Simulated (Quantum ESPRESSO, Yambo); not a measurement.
An input for Quantum ESPRESSO 7.5 (MoSe2 (P6_3/mmc)):

```
&control
  calculation = 'bands'
  prefix = 'x'
  outdir = 'o'
  pseudo_dir = 'pseudo'
/
&system
  ibrav = 0
  nat = 6
  ntyp = 2
  ecutwfc = 104.0
  nbnd = 136
  force_symmorphic = .true.
  noncolin = .true.
  lspinorb = .true.
/
&electrons
  conv_thr = 1e-9
  electron_maxstep = 80
  diago_full_acc = .true.
  diago_thr_init = 5e-6
/
ATOMIC_SPECIES
  Mo 95.95 Mo.upf
  Se 78.971 Se.upf
CELL_PARAMETERS angstrom
  3.2880000000 0.0000000000 0.0000000000
  -1.6440000000 2.8474915276 0.0000000000
  0.0000000000 0.0000000000 12.9000000000
ATOMIC_POSITIONS crystal
  Mo 0.3333333333 0.6666666667 0.2500000000
  Mo 0.6666666667 0.3333333333 0.7500000000
  Se 0.3333333333 0.6666666667 0.6202353616
  Se 0.6666666667 0.3333333333 0.1202353616
  Se 0.3333333333 0.6666666667 0.8797646383
  Se 0.6666666667 0.3333333333 0.3797646384
K_POINTS crystal
  75
  0.00000000 0.00000000 0.00000000 1
  0.06250000 0.00000000 0.00000000 1
  0.12500000 0.00000000 0.00000000 1
  0.18750000 0.00000000 0.00000000 1
  0.25000000 0.00000000 0.00000000 1
  0.31250000 0.00000000 0.00000000 1
  0.37500000 0.00000000 0.00000000 1
  0.43750000 0.00000000 0.00000000 1
  0.50000000 0.00000000 0.00000000 1
  0.47916667 0.04166667 0.00000000 1
  0.45833333 0.08333333 0.00000000 1
  0.43750000 0.12500000 0.00000000 1
  0.41666666 0.16666666 0.00000000 1
  0.39583333 0.20833333 0.00000000 1
  0.37500000 0.25000000 0.00000000 1
  0.35416666 0.29166666 0.00000000 1
  0.33333333 0.33333333 0.00000000 1
  0.29166666 0.29166666 0.00000000 1
  0.25000000 0.25000000 0.00000000 1
  0.20833333 0.20833333 0.00000000 1
  0.16666666 0.16666666 0.00000000 1
  0.12500000 0.12500000 0.00000000 1
  0.08333333 0.08333333 0.00000000 1
  0.04166667 0.04166667 0.00000000 1
  0.00000000 0.00000000 0.00000000 1
  0.00000000 0.00000000 0.06250000 1
  0.00000000 0.00000000 0.12500000 1
  0.00000000 0.00000000 0.18750000 1
  0.00000000 0.00000000 0.25000000 1
  0.00000000 0.00000000 0.31250000 1
  0.00000000 0.00000000 0.37500000 1
  0.00000000 0.00000000 0.43750000 1
  0.00000000 0.00000000 0.50000000 1
  0.06250000 0.00000000 0.50000000 1
  0.12500000 0.00000000 0.50000000 1
  0.18750000 0.00000000 0.50000000 1
  0.25000000 0.00000000 0.50000000 1
  0.31250000 0.00000000 0.50000000 1
  0.37500000 0.00000000 0.50000000 1
  0.43750000 0.00000000 0.50000000 1
  0.50000000 0.00000000 0.50000000 1
  0.47916667 0.04166667 0.50000000 1
  0.45833333 0.08333333 0.50000000 1
  0.43750000 0.12500000 0.50000000 1
  0.41666666 0.16666666 0.50000000 1
  0.39583333 0.20833333 0.50000000 1
  0.37500000 0.25000000 0.50000000 1
  0.35416666 0.29166666 0.50000000 1
  0.33333333 0.33333333 0.50000000 1
  0.29166666 0.29166666 0.50000000 1
  0.25000000 0.25000000 0.50000000 1
  0.20833333 0.20833333 0.50000000 1
  0.16666666 0.16666666 0.50000000 1
  0.12500000 0.12500000 0.50000000 1
  0.08333333 0.08333333 0.50000000 1
  0.04166667 0.04166667 0.50000000 1
  0.00000000 0.00000000 0.50000000 1
  0.50000000 0.00000000 0.50000000 1
  0.50000000 0.00000000 0.43750000 1
  0.50000000 0.00000000 0.37500000 1
  0.50000000 0.00000000 0.31250000 1
  0.50000000 0.00000000 0.25000000 1
  0.50000000 0.00000000 0.18750000 1
  0.50000000 0.00000000 0.12500000 1
  0.50000000 0.00000000 0.06250000 1
  0.50000000 -0.00000000 0.00000000 1
  0.33333333 0.33333333 0.50000000 1
  0.33333333 0.33333333 0.43750000 1
  0.33333333 0.33333333 0.37500000 1
  0.33333333 0.33333333 0.31250000 1
  0.33333333 0.33333333 0.25000000 1
  0.33333333 0.33333333 0.18750000 1
  0.33333333 0.33333333 0.12500000 1
  0.33333333 0.33333333 0.06250000 1
  0.33333333 0.33333333 0.00000000 1
```

The database entry behind the starting cell has ideal inner coordinates that were not refined, so it need not match the best structure at ambient conditions.

```sh
OMP_NUM_THREADS=1 mpirun -n 8 pw.x -nk 8 -in pw.in > pw.out
```

How long will it take on 8 MPI ranks of Arm Neoverse V2, shared host, and how much memory?

It took 4.4 min; on shared hardware allow 2.2 min to 8.7 min. Peak host memory was 3.7 GiB.

[Paths, hosts, dates, memory and timing lines, banners, echoed tables and standing remarks are left out of the program output.]

[Logs are printed without paths, hosts, clocks, repeated set-up lines and the standing remarks that a program may print on its own settings, such as how far it seeks lower states.]

[Runs of the session that timed out or met a known fault of the program may be left out.]

[Hosts, paths, dates, database ids (printed as entryN), source tags and the programs' standing remarks are cut or masked in the printed files.]
